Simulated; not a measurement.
**What do other settings change for liquid acetonitrile at 293 K (108 atoms)?**

Density of this cell: 0.786 g/cm³. The cell holds 108 atoms: 36 C, 18 N and 54 H. Its edges and angles: a = 11.601 Å, b = 11.601 Å, c = 11.601 Å, α = 90.0°, β = 90.0°, γ = 90.0°. 18 acetonitrile placed at random, at 0.786 g/cm³; overlaps pushed apart, then 10 ps at 393 K with MMFF94 bonds, angles, torsions, charges and radii (Halgren, J. Comput. Chem. 17, 490 (1996)) in harmonic and 12-6 forms. Snapshot after 20 ps at 293 K and fixed volume. The starting density is a measured one.

Geometry: as built.

Reference run: Kohn-Sham DFT, PBE+D4, PAW (set soft_2), plane waves, cutoff 420 eV, Γ point, fixed occupations.

- r.m.s. force component: 0.7984 eV/Å
- pressure: 0.1678 GPa
- gap (highest filled to lowest empty level): 5.951 eV
- SCF cycles: 10
- time: 6.8 s on 4 threads of Intel Xeon 6975P-C (Granite Rapids), shared host

Q: Estimate how much each variant changes the results, and its time and memory.
- k-mesh 2×2×2
- cutoff 350 eV
- own harder PAW set (870 eV)
- support functions medium
- functional PBE0+D4
- charge +1 (smearing 0.025 eV, spin polarised)
- cutoff 300 eV
- dispersion off

Each row is set against the plane-wave reference (Kohn-Sham DFT, PBE+D4, PAW (set soft_2), plane waves; r.m.s. force component 0.798 eV/Å). Energies are set beside the reference only for runs with its functional, potentials and electron count. The program adds a Pulay correction for the finite basis to its stress, so pressure follows the cutoff otherwise than in a code without one. Times are for 4 threads of Intel Xeon 6975P-C (Granite Rapids), shared host. The reference's time includes ELF and grids, which some other runs skip.

```tsv
run	Δ force, r.m.s. (meV/Å)	share of r.m.s. force (%)	Δ energy (meV/atom)	Δ pressure (GPa)	Δ gap (eV)	cycles	time	host memory (GiB)
reference	-	-	-	-	-	10	6.8 s	1.6
k-mesh 2×2×2	1.92	0.241	-0.067	-0.0011	-0.0074	10	47 s	7.4
cutoff 350 eV	20.3	2.54	25.3	0.100	-0.0051	10	5.7 s	1.2
own harder PAW set (870 eV)	5.38	0.674	-	-0.0274	8.0e-4	13	21 s	4.1
support functions medium	6.83	0.856	-3.75	-0.0293	3.0e-4	14	57 s	2.3
functional PBE0+D4	512	64.1	-	-1.85	2.09	19	83 s	3.4
charge +1 (smearing 0.025 eV, spin polarised)	142	17.7	-	-	-	38	26 s	2.4
cutoff 300 eV	54.0	6.77	111	0.356	-0.021	10	4.7 s	1.1
dispersion off	4.78	0.599	-	0.487	0	10	5.8 s	1.6
```

Among the changes of functional, dispersion, potentials or spin set against this reference, functional PBE0+D4 moves the forces most, by 512 meV/Å r.m.s. (64 %). Among numerical settings the force difference runs from 1.9 meV/Å (k-mesh 2×2×2) to 54 meV/Å (cutoff 300 eV). At 108 atoms the run with support functions medium takes roughly 8.3 times the time of plane waves (whose run also made extra analyses, so the like-for-like ratio is larger), in 14 SCF cycles against 10. Differences between support functions and plane waves include what basis error the plane-wave run still has. The gap changes by +2.09 eV with PBE0 (besides, the parameters of the dispersion term change with the functional). 

[Logs are printed without paths, hosts, clocks, repeated set-up lines and the standing remarks that a program may print on its own settings, such as how far it seeks lower states.]

[Hosts, paths, dates, database ids (printed as entryN), source tags and the programs' standing remarks are cut or masked in the printed files.]

[The MMFF94 radii named for the starting cell were scaled by 0.96; in molecules described by MMFF94, hydrogen bound to N, O or S took a small fixed 12-6 site in their place.]
